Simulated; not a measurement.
# Deformation potentials of ZrO2 (P2_1/c) by GW, part 2 of 4

Aim: how the gap of ZrO2 (P2_1/c) follows strain, by a semilocal functional, a hybrid and G0W0.

A semilocal functional, HSE06 and G0W0, plane waves, PAW. Known limits of the many-body steps: not at the basis limit; no spin-orbit coupling.

So far. Step 3 (Unstrained: G0W0): The gap on the mesh goes from 3.66 eV to 5.11 eV, a correction of +1.45 eV. Between the two edge states, bare exchange in place of the xc potential would open the gap by 10.96 eV, and correlation takes back 9.51 eV. Step 4 (Unstrained: HSE06): The gap stands +1.54 eV against PBE.

### 5. Hydrostatic +2.0 %: PBE

This step: DFT, PBE, plane waves, PAW; PAW set soft_1.

The cell differs from the one that the last finished run ended in (a 5.146 → 5.249 Å, b 5.208 → 5.312 Å, c 5.315 → 5.422 Å).

Contents of input.yaml:

```yaml
crystal:
  lattice:
    - [5.249124, 0.0, 0.0]
    - [0.0, 5.312364, 0.0]
    - [-0.8714222515, 0.0, 5.3513219802]
  atoms:
    - { symbol: Zr, position: [0.273977771, 0.0460018132, 0.2115648076] }
    - { symbol: Zr, position: [0.726022229, 0.5460018132, 0.2884351924] }
    - { symbol: Zr, position: [0.726022229, 0.9539981868, 0.7884351924] }
    - { symbol: Zr, position: [0.273977771, 0.4539981868, 0.7115648076] }
    - { symbol: O, position: [0.0632751221, 0.3235092579, 0.3541282463] }
    - { symbol: O, position: [0.9367248779, 0.8235092579, 0.1458717537] }
    - { symbol: O, position: [0.9367248779, 0.6764907421, 0.6458717537] }
    - { symbol: O, position: [0.0632751221, 0.1764907421, 0.8541282463] }
    - { symbol: O, position: [0.4558469811, 0.7574254706, 0.4696816275] }
    - { symbol: O, position: [0.5441530189, 0.2574254706, 0.0303183725] }
    - { symbol: O, position: [0.5441530189, 0.2425745294, 0.5303183725] }
    - { symbol: O, position: [0.4558469811, 0.7425745294, 0.9696816275] }
kpoints:
  mp_grid: { grid: [4, 4, 4] }
  band_path:
    path:
      - [0.0, 0.0, 0.0]
      - [0.0, 0.5, 0.0]
      - [0.0, 0.5, 0.5]
      - [0.0, 0.0, 0.5]
      - [-0.5, 0.0, 0.5]
      - [-0.5, 0.5, 0.5]
      - [-0.5, 0.5, 0.0]
      - [-0.5, 0.0, 0.0]
    npoints: 1
hamiltonian:
  xc: pbe
  pseudopotentials: { kind: paw, paw: { folder: soft_1 } }
scf:
  occupations: { method: fermi_dirac, width: 0.02 }
  n_extra_bands: 8
output:
  eigenvalues: true
```

Command:

```console
$ dft run input.yaml --threads 2 --pin off --max-ram 73728MiB --backend cuda --events-out ev --progress --plain --runs-dir out --devices 1 --max-vram 13GiB
```

Numbers of over 12 decimals in the logs are rounded to 6 here.

What it wrote:

```text
[...]
GPUs: using 1 of 1 available (devices: 1).
[...]
GPU FFT provider: cuFFT
GPU libraries: cuBLAS 13.8.2, cuFFT 12.4.0, cuSOLVER 12.3.4
Crystal: 12 atoms, lattice volume = 149.223 Å³
Basis set: ecut = 420 eV, 2917 PW (Γ)
Bands: 56, of which v1, the nominal top of the filled ones, is band 48 counted from 1 (47 counted from 0)
Symmetry: 4 space group operations
[...]
k-points: 30 of 64
[...]
GPU buffer pool allocated for 51840 grid points (all kernels)
[...]
SCF iter   1: F=—  HF=-21296.489439 eV  |F-HF|=—  |Δ(HF+E_count)|=         —  Δρ=5.24e-2  dr2=4.03e0  ethr=3.10e-3  ⟨swp⟩=5.4  Hψ=6525  notcnv=0
[...]
SCF iter   9: F=-21296.172783 eV  HF=-21296.172783 eV  |F-HF|=3.39e-8  |Δ(HF+E_count)|=   2.08e-6  Δρ=5.48e-6  dr2=4.50e-8  ethr=1.04e-10  ⟨swp⟩=9.6  Hψ=6080  notcnv=0
SCF 1 converged in 9 iterations: F = -21296.172783 eV  dr2 = 4.50e-8
[...]
SCF converged after 9 iterations
Free energy (F): -21296.172783 eV
[...]
Internal energy: -21296.172783 eV  (E = F + TS)
E sigma→0 (E₀):  -21296.172783 eV
Fermi energy:    11.398381 eV
[...]
--- Band table (eV; the first three rows and the last of 30) ---
  k-point 0: bands = [... 44 lower, 8.9731, 9.0826, 9.3880, 9.5542, 13.5993, 13.7062, 14.1376, 14.3770, ... 4 higher]
  k-point 1: bands = [... 44 lower, 8.9352, 8.9758, 9.2273, 9.2962, 13.6392, 13.7821, 13.9192, 14.2042, ... 4 higher]
  k-point 2: bands = [... 44 lower, 8.8970, 8.8970, 9.1026, 9.1026, 13.8016, 13.8016, 13.9107, 13.9107, ... 4 higher]
  k-point 29: bands = [... 44 lower, 8.6389, 8.6389, 8.9023, 8.9023, 13.5706, 13.5706, 14.0690, 14.0690, ... 4 higher]
```

The job ended after 3.7 s (1 × NVIDIA H100 80GB HBM3 (shared by 6 runs) with 2 threads of AMD EPYC 7R13 (Zen 3), shared host; peak memory 0.94 GiB; 2.7 s of CPU time).

Numbers from this step:

```yaml
gap: 3.687 eV
valence_top_at: Γ
conduction_bottom_at: Y_2
least_direct_gap: 3.749 eV
```

The gap is indirect, with the least direct gap 0.06 eV higher.

### 6. Hydrostatic +2.0 %: G0W0

This step: G0W0 on PBE, plane waves, PAW; PAW set soft_1.

Edit input.yaml of step 5 so:

```diff
@@ -20,13 +20,2 @@
   mp_grid: { grid: [4, 4, 4] }
-  band_path:
-    path:
-      - [0.0, 0.0, 0.0]
-      - [0.0, 0.5, 0.0]
-      - [0.0, 0.5, 0.5]
-      - [0.0, 0.0, 0.5]
-      - [-0.5, 0.0, 0.5]
-      - [-0.5, 0.5, 0.5]
-      - [-0.5, 0.5, 0.0]
-      - [-0.5, 0.0, 0.0]
-    npoints: 1
 hamiltonian:
@@ -35,5 +24,8 @@
 scf:
-  occupations: { method: fermi_dirac, width: 0.02 }
-  n_extra_bands: 8
-output:
-  eigenvalues: true
+  occupations: { method: fixed }
+gw:
+  n_empty_bands: 528
+  ecut_chi: 140
+  qp_bands: [v4, c4]
+  qp_kpoints: band_edges
+  screening: { model: contour_deformation }
```

What it wrote:

```text
GPUs: using 1 of 1 available (devices: 1).
[...]
GPU FFT provider: cuFFT
GPU libraries: cuBLAS 13.8.2, cuFFT 12.4.0, cuSOLVER 12.3.4
Crystal: 12 atoms, lattice volume = 149.223 Å³
Basis set: ecut = 420 eV, 2917 PW (Γ)
Bands: 60, of which v1, the nominal top of the filled ones, is band 48 counted from 1 (47 counted from 0)
Symmetry: 4 space group operations
[...]
k-points: 30 of 64
[...]
0    52     14.3770   -11.4340    -5.5814   -18.0640  0.7790    15.4414    15.4255  root
[...]
29    49     13.5706   -10.8989    -5.0296   -16.8406  0.7926    14.4923    14.4826  root
    29    50     13.5706   -10.8989    -5.0296   -16.8406  0.7926    14.4923    14.4826  root
    29    51     14.0690   -11.0016    -5.3169   -17.2965  0.7891    15.0590    15.0469  root
    29    52     14.0690   -11.0016    -5.3169   -17.2965  0.7891    15.0590    15.0469  root
[key lines of the parts left out:]
SCF converged after 9 iterations
Free energy (F): -21296.172783 eV
Fermi energy:    9.554213 eV
```

Elapsed: 2.4 min, on 1 × NVIDIA H100 80GB HBM3 (shared by 6 runs) with 2 threads; peak memory 3.3 GiB; 4.2 min of CPU time.

Numbers from this step:

```yaml
bands_summed: 576
rpa_eps_infinity_on_this_mesh_eigenvalues: 4.712, 5.115, 5.157
plane_waves_in_the_screening_matrix: 559
g0w0_gap_on_the_mesh: 5.124 eV
k_of_the_valence_top: 0, 0, 0
k_of_the_conduction_bottom: -0.5, 0, 0
starting_gap_on_the_mesh: 3.687 eV
least_direct_g0w0_gap_on_the_computed_points: 5.194 eV
```

The gap on the mesh goes from 3.69 eV to 5.12 eV, a correction of +1.44 eV. Between the two edge states, bare exchange in place of the xc potential would open the gap by 10.99 eV, and correlation takes back 9.55 eV.

### 7. Hydrostatic +2.0 %: HSE06

This step: DFT, HSE06, plane waves, PAW; PAW set soft_1.

Edit input.yaml of step 6 so:

```diff
@@ -20,4 +20,15 @@
   mp_grid: { grid: [4, 4, 4] }
+  band_path:
+    path:
+      - [0.0, 0.0, 0.0]
+      - [0.0, 0.5, 0.0]
+      - [0.0, 0.5, 0.5]
+      - [0.0, 0.0, 0.5]
+      - [-0.5, 0.0, 0.5]
+      - [-0.5, 0.5, 0.5]
+      - [-0.5, 0.5, 0.0]
+      - [-0.5, 0.0, 0.0]
+    npoints: 1
 hamiltonian:
-  xc: pbe
+  xc: hse06
   pseudopotentials: { kind: paw, paw: { folder: soft_1 } }
@@ -25,7 +36,4 @@
   occupations: { method: fixed }
-gw:
-  n_empty_bands: 528
-  ecut_chi: 140
-  qp_bands: [v4, c4]
-  qp_kpoints: band_edges
-  screening: { model: contour_deformation }
+  n_extra_bands: 8
+output:
+  eigenvalues: true
```

What it wrote:

```text
[...]
GPUs: using 1 of 1 available (devices: 1).
[...]
GPU FFT provider: cuFFT
GPU libraries: cuBLAS 13.8.2, cuFFT 12.4.0, cuSOLVER 12.3.4
Crystal: 12 atoms, lattice volume = 149.223 Å³
Basis set: ecut = 420 eV, 2917 PW (Γ)
Bands: 56, of which v1, the nominal top of the filled ones, is band 48 counted from 1 (47 counted from 0)
Symmetry: 4 space group operations
[...]
k-points: 30 of 64
[...]
Fermi energy:    8.535765 eV
[...]
--- Band table (eV; the first three rows and the last of 30) ---
  k-point 0: bands = [... 44 lower, 7.9108, 8.0364, 8.3442, 8.5358, 14.1418, 14.3110, 14.7170, 15.0368, ... 4 higher]
  k-point 1: bands = [... 44 lower, 7.8546, 7.9017, 8.1770, 8.2633, 14.1949, 14.3792, 14.4949, 14.8504, ... 4 higher]
  k-point 2: bands = [... 44 lower, 7.8024, 7.8024, 8.0441, 8.0441, 14.3640, 14.3640, 14.5251, 14.5251, ... 4 higher]
  k-point 29: bands = [... 44 lower, 7.5486, 7.5486, 7.8219, 7.8219, 14.1205, 14.1205, 14.6594, 14.6594, ... 4 higher]
[key lines of the parts left out:]
Free energy (F): -21304.530913 eV
```

Elapsed: 56 s, on 1 × NVIDIA H100 80GB HBM3 (shared by 6 runs) with 2 threads; peak memory 1.8 GiB; 85 s of CPU time.

This step gave:

- gap: 5.227 eV
- valence top at: Γ
- conduction bottom at: Y_2
- least direct gap: 5.294 eV

The gap stands +1.54 eV against PBE.

### 8. Hydrostatic +1.5 %: PBE

This step: DFT, PBE, plane waves, PAW; PAW set soft_1.

The cell differs from the one that the last finished run ended in (a 5.249 → 5.223 Å, b 5.312 → 5.286 Å, c 5.422 → 5.395 Å).

input.yaml, the sections that differ from step 7:

```yaml
crystal:
  lattice:
    - [5.223393, 0.0, 0.0]
    - [0.0, 5.286323, 0.0]
    - [-0.8671505738, 0.0, 5.3250900097]
  atoms:
    - { symbol: Zr, position: [0.2746844986, 0.044744581, 0.2109170694] }
    - { symbol: Zr, position: [0.7253155014, 0.544744581, 0.2890829306] }
    - { symbol: Zr, position: [0.7253155014, 0.955255419, 0.7890829306] }
    - { symbol: Zr, position: [0.2746844986, 0.455255419, 0.7109170694] }
    - { symbol: O, position: [0.0642869805, 0.3251809003, 0.351942865] }
    - { symbol: O, position: [0.9357130195, 0.8251809003, 0.148057135] }
    - { symbol: O, position: [0.9357130195, 0.6748190997, 0.648057135] }
    - { symbol: O, position: [0.0642869805, 0.1748190997, 0.851942865] }
    - { symbol: O, position: [0.4538477298, 0.7571735995, 0.4725326292] }
    - { symbol: O, position: [0.5461522702, 0.2571735995, 0.0274673708] }
    - { symbol: O, position: [0.5461522702, 0.2428264005, 0.5274673708] }
    - { symbol: O, position: [0.4538477298, 0.7428264005, 0.9725326292] }
hamiltonian:
  xc: pbe
  pseudopotentials: { kind: paw, paw: { folder: soft_1 } }
scf:
  occupations: { method: fermi_dirac, width: 0.02 }
  n_extra_bands: 8
# kpoints, output: as in step 7
```

What it wrote:

```text
[...]
GPUs: using 1 of 1 available (devices: 1).
[...]
GPU FFT provider: cuFFT
GPU libraries: cuBLAS 13.8.2, cuFFT 12.4.0, cuSOLVER 12.3.4
Crystal: 12 atoms, lattice volume = 147.039 Å³
Basis set: ecut = 420 eV, 2883 PW (Γ)
Bands: 56, of which v1, the nominal top of the filled ones, is band 48 counted from 1 (47 counted from 0)
Symmetry: 4 space group operations
[...]
k-points: 30 of 64
[...]
--- Band table (eV; the first three rows and the last of 30) ---
  k-point 0: bands = [... 44 lower, 9.2181, 9.2824, 9.6057, 9.7889, 13.8254, 13.9826, 14.3798, 14.6444, ... 4 higher]
  k-point 1: bands = [... 44 lower, 9.1616, 9.2033, 9.4401, 9.5349, 13.8760, 14.0422, 14.1605, 14.4762, ... 4 higher]
  k-point 2: bands = [... 44 lower, 9.0998, 9.0998, 9.3286, 9.3286, 14.0318, 14.0318, 14.1801, 14.1801, ... 4 higher]
  k-point 29: bands = [... 44 lower, 8.8464, 8.8464, 9.1218, 9.1218, 13.8095, 13.8095, 14.3239, 14.3239, ... 4 higher]
[key lines of the parts left out:]
SCF converged after 9 iterations
Free energy (F): -21296.239494 eV
Fermi energy:    11.625451 eV
```

Elapsed: 5.4 s, on 1 × NVIDIA H100 80GB HBM3 (shared by 6 runs) with 2 threads; peak memory 0.94 GiB.

Numbers from this step:

```yaml
gap: 3.671 eV
valence_top_at: Γ
conduction_bottom_at: Y_2
least_direct_gap: 3.737 eV
```

The gap is indirect, with the least direct gap 0.07 eV higher.

### 9. Hydrostatic +1.5 %: G0W0

This step: G0W0 on PBE, plane waves, PAW; PAW set soft_1.

Edit input.yaml of step 8 so:

```diff
@@ -20,13 +20,2 @@
   mp_grid: { grid: [4, 4, 4] }
-  band_path:
-    path:
-      - [0.0, 0.0, 0.0]
-      - [0.0, 0.5, 0.0]
-      - [0.0, 0.5, 0.5]
-      - [0.0, 0.0, 0.5]
-      - [-0.5, 0.0, 0.5]
-      - [-0.5, 0.5, 0.5]
-      - [-0.5, 0.5, 0.0]
-      - [-0.5, 0.0, 0.0]
-    npoints: 1
 hamiltonian:
@@ -35,5 +24,8 @@
 scf:
-  occupations: { method: fermi_dirac, width: 0.02 }
-  n_extra_bands: 8
-output:
-  eigenvalues: true
+  occupations: { method: fixed }
+gw:
+  n_empty_bands: 528
+  ecut_chi: 140
+  qp_bands: [v4, c4]
+  qp_kpoints: band_edges
+  screening: { model: contour_deformation }
```

What it wrote:

```text
GPUs: using 1 of 1 available (devices: 1).
[...]
GPU FFT provider: cuFFT
GPU libraries: cuBLAS 13.8.2, cuFFT 12.4.0, cuSOLVER 12.3.4
Crystal: 12 atoms, lattice volume = 147.039 Å³
Basis set: ecut = 420 eV, 2883 PW (Γ)
Bands: 60, of which v1, the nominal top of the filled ones, is band 48 counted from 1 (47 counted from 0)
Symmetry: 4 space group operations
[...]
k-points: 30 of 64
[...]
0    52     14.6444   -11.1130    -5.6931   -17.8483  0.7819    15.7021    15.6865  root
[...]
29    49     13.8095   -10.9455    -5.0154   -16.8718  0.7942    14.7298    14.7204  root
    29    50     13.8095   -10.9455    -5.0154   -16.8718  0.7942    14.7298    14.7204  root
    29    51     14.3239   -11.0078    -5.3053   -17.2882  0.7910    15.3109    15.2991  root
    29    52     14.3239   -11.0078    -5.3053   -17.2882  0.7910    15.3109    15.2991  root
[key lines of the parts left out:]
SCF converged after 9 iterations
Free energy (F): -21296.239494 eV
Fermi energy:    9.788898 eV
```

Elapsed: 68 s, on 1 × NVIDIA H100 80GB HBM3 (shared by 6 runs) with 2 threads; peak memory 3.2 GiB; 1.7 min of CPU time.

This step gave:

```
bands summed                                 : 576
RPA ε∞ on this mesh (eigenvalues)            : 4.718, 5.134, 5.165
plane waves in the screening matrix          : 555
G0W0 gap on the mesh                         : 5.109 eV
k of the valence top                         : 0, 0, 0
k of the conduction bottom                   : -0.5, 0, 0
starting gap on the mesh                     : 3.671 eV
least direct G0W0 gap on the computed points : 5.183 eV
```

The gap on the mesh goes from 3.67 eV to 5.11 eV, a correction of +1.44 eV. Between the two edge states, bare exchange in place of the xc potential would open the gap by 10.98 eV, and correlation takes back 9.54 eV.

### 10. Hydrostatic +1.5 %: HSE06

This step: DFT, HSE06, plane waves, PAW; PAW set soft_1.

Edit input.yaml of step 9 so:

```diff
@@ -20,4 +20,15 @@
   mp_grid: { grid: [4, 4, 4] }
+  band_path:
+    path:
+      - [0.0, 0.0, 0.0]
+      - [0.0, 0.5, 0.0]
+      - [0.0, 0.5, 0.5]
+      - [0.0, 0.0, 0.5]
+      - [-0.5, 0.0, 0.5]
+      - [-0.5, 0.5, 0.5]
+      - [-0.5, 0.5, 0.0]
+      - [-0.5, 0.0, 0.0]
+    npoints: 1
 hamiltonian:
-  xc: pbe
+  xc: hse06
   pseudopotentials: { kind: paw, paw: { folder: soft_1 } }
@@ -25,7 +36,4 @@
   occupations: { method: fixed }
-gw:
-  n_empty_bands: 528
-  ecut_chi: 140
-  qp_bands: [v4, c4]
-  qp_kpoints: band_edges
-  screening: { model: contour_deformation }
+  n_extra_bands: 8
+output:
+  eigenvalues: true
```

What it wrote:

```text
[...]
GPUs: using 1 of 1 available (devices: 1).
[...]
GPU FFT provider: cuFFT
GPU libraries: cuBLAS 13.8.2, cuFFT 12.4.0, cuSOLVER 12.3.4
Crystal: 12 atoms, lattice volume = 147.039 Å³
Basis set: ecut = 420 eV, 2883 PW (Γ)
Bands: 56, of which v1, the nominal top of the filled ones, is band 48 counted from 1 (47 counted from 0)
Symmetry: 4 space group operations
[...]
k-points: 30 of 64
[...]
Fermi energy:    8.769719 eV
[...]
--- Band table (eV; the first three rows and the last of 30) ---
  k-point 0: bands = [... 44 lower, 8.1531, 8.2328, 8.5583, 8.7697, 14.3697, 14.5911, 14.9621, 15.3119, ... 4 higher]
  k-point 1: bands = [... 44 lower, 8.0757, 8.1282, 8.3851, 8.5016, 14.4292, 14.6463, 14.7375, 15.1257, ... 4 higher]
  k-point 2: bands = [... 44 lower, 7.9977, 7.9977, 8.2680, 8.2680, 14.5941, 14.5941, 14.7985, 14.7985, ... 4 higher]
  k-point 29: bands = [... 44 lower, 7.7516, 7.7516, 8.0398, 8.0398, 14.3589, 14.3589, 14.9141, 14.9141, ... 4 higher]
[key lines of the parts left out:]
Free energy (F): -21304.667217 eV
```

It took 52 s on 1 × NVIDIA H100 80GB HBM3 (shared by 6 runs) with 2 threads; peak memory 1.8 GiB; 77 s of CPU time.

This step gave:

```yaml
gap: 5.211 eV
valence_top_at: Γ
conduction_bottom_at: Y_2
least_direct_gap: 5.281 eV
```

The gap stands +1.54 eV against PBE.

### 11. Uniaxial along z -1.5 %: PBE

This step: DFT, PBE, plane waves, PAW; PAW set soft_1.

The cell differs from the one that the last finished run ended in (a 5.223 → 5.146 Å, b 5.286 → 5.208 Å, c 5.395 → 5.238 Å).

Contents of input.yaml:

```yaml
crystal:
  lattice:
    - [5.1462, 0.0, 0.0]
    - [0.0, 5.2082, 0.0]
    - [-0.8543355407, 0.0, 5.1676981867]
  atoms:
    - { symbol: Zr, position: [0.2765408061, 0.0412062192, 0.20930928] }
    - { symbol: Zr, position: [0.7234591939, 0.5412062192, 0.29069072] }
    - { symbol: Zr, position: [0.7234591939, 0.9587937808, 0.79069072] }
    - { symbol: Zr, position: [0.2765408061, 0.4587937808, 0.70930928] }
    - { symbol: O, position: [0.0766206961, 0.349990876, 0.3285872643] }
    - { symbol: O, position: [0.9233793039, 0.849990876, 0.1714127357] }
    - { symbol: O, position: [0.9233793039, 0.650009124, 0.6714127357] }
    - { symbol: O, position: [0.0766206961, 0.150009124, 0.8285872643] }
    - { symbol: O, position: [0.4474265749, 0.7586224544, 0.4826461228] }
    - { symbol: O, position: [0.5525734251, 0.2586224544, 0.0173538772] }
    - { symbol: O, position: [0.5525734251, 0.2413775456, 0.5173538772] }
    - { symbol: O, position: [0.4474265749, 0.7413775456, 0.9826461228] }
kpoints:
  mp_grid: { grid: [4, 4, 4] }
  band_path:
    path:
      - [0.0, 0.0, 0.0]
      - [0.0, 0.5, 0.0]
      - [0.0, 0.5, 0.5]
      - [0.0, 0.0, 0.5]
      - [-0.5, 0.0, 0.5]
      - [-0.5, 0.5, 0.5]
      - [-0.5, 0.5, 0.0]
      - [-0.5, 0.0, 0.0]
    npoints: 1
hamiltonian:
  xc: pbe
  pseudopotentials: { kind: paw, paw: { folder: soft_1 } }
scf:
  occupations: { method: fermi_dirac, width: 0.02 }
  n_extra_bands: 8
output:
  eigenvalues: true
  write_density: true
  write_potential: true
  elf: true
  volumetric_format: npy
```

What it wrote:

```text
[...]
GPUs: using 1 of 1 available (devices: 1).
[...]
GPU FFT provider: cuFFT
GPU libraries: cuBLAS 13.8.2, cuFFT 12.4.0, cuSOLVER 12.3.4
Crystal: 12 atoms, lattice volume = 138.507 Å³
Basis set: ecut = 420 eV, 2725 PW (Γ)
Bands: 56, of which v1, the nominal top of the filled ones, is band 48 counted from 1 (47 counted from 0)
Symmetry: 4 space group operations
[...]
k-points: 30 of 64
[...]
--- Band table (eV; the first three rows and the last of 30) ---
  k-point 0: bands = [... 44 lower, 9.9854, 10.3201, 10.4812, 10.6764, 14.7199, 15.1817, 15.4316, 15.7089, ... 4 higher]
  k-point 1: bands = [... 44 lower, 10.0620, 10.2299, 10.3388, 10.5286, 14.8037, 15.1542, 15.2012, 15.5343, ... 4 higher]
  k-point 2: bands = [... 44 lower, 9.9499, 9.9499, 10.3036, 10.3036, 14.9362, 14.9362, 15.2881, 15.2881, ... 4 higher]
  k-point 29: bands = [... 44 lower, 9.5796, 9.5796, 10.0419, 10.0419, 15.0448, 15.0448, 15.4584, 15.4584, ... 4 higher]
[key lines of the parts left out:]
SCF converged after 9 iterations
Free energy (F): -21296.145167 eV
Fermi energy:    12.541434 eV
```

It took 6.3 s on 1 × NVIDIA H100 80GB HBM3 (shared by 6 runs) with 2 threads; peak memory 0.94 GiB.

Numbers from this step:

| Item | Value |
| --- | --- |
| gap | 3.726 eV |
| valence top at | Γ |
| conduction bottom at | Y_2 |
| least direct gap | 3.807 eV |

The gap is indirect, with the least direct gap 0.08 eV higher.

[end of part 2 of 4]

[Paths, hosts, dates, memory and timing lines, banners, echoed tables and standing remarks are left out of the program output.]

[Logs are printed without paths, hosts, clocks, repeated set-up lines and the standing remarks that a program may print on its own settings, such as how far it seeks lower states.]

[Runs of the session that timed out or met a known fault of the program may be left out.]

[Cells called generated may have been cut or substituted from an entry of the Crystallography Open Database or the Materials Project.]

[Hosts, paths, dates, database ids (printed as entryN), source tags and the programs' standing remarks are cut or masked in the printed files.]
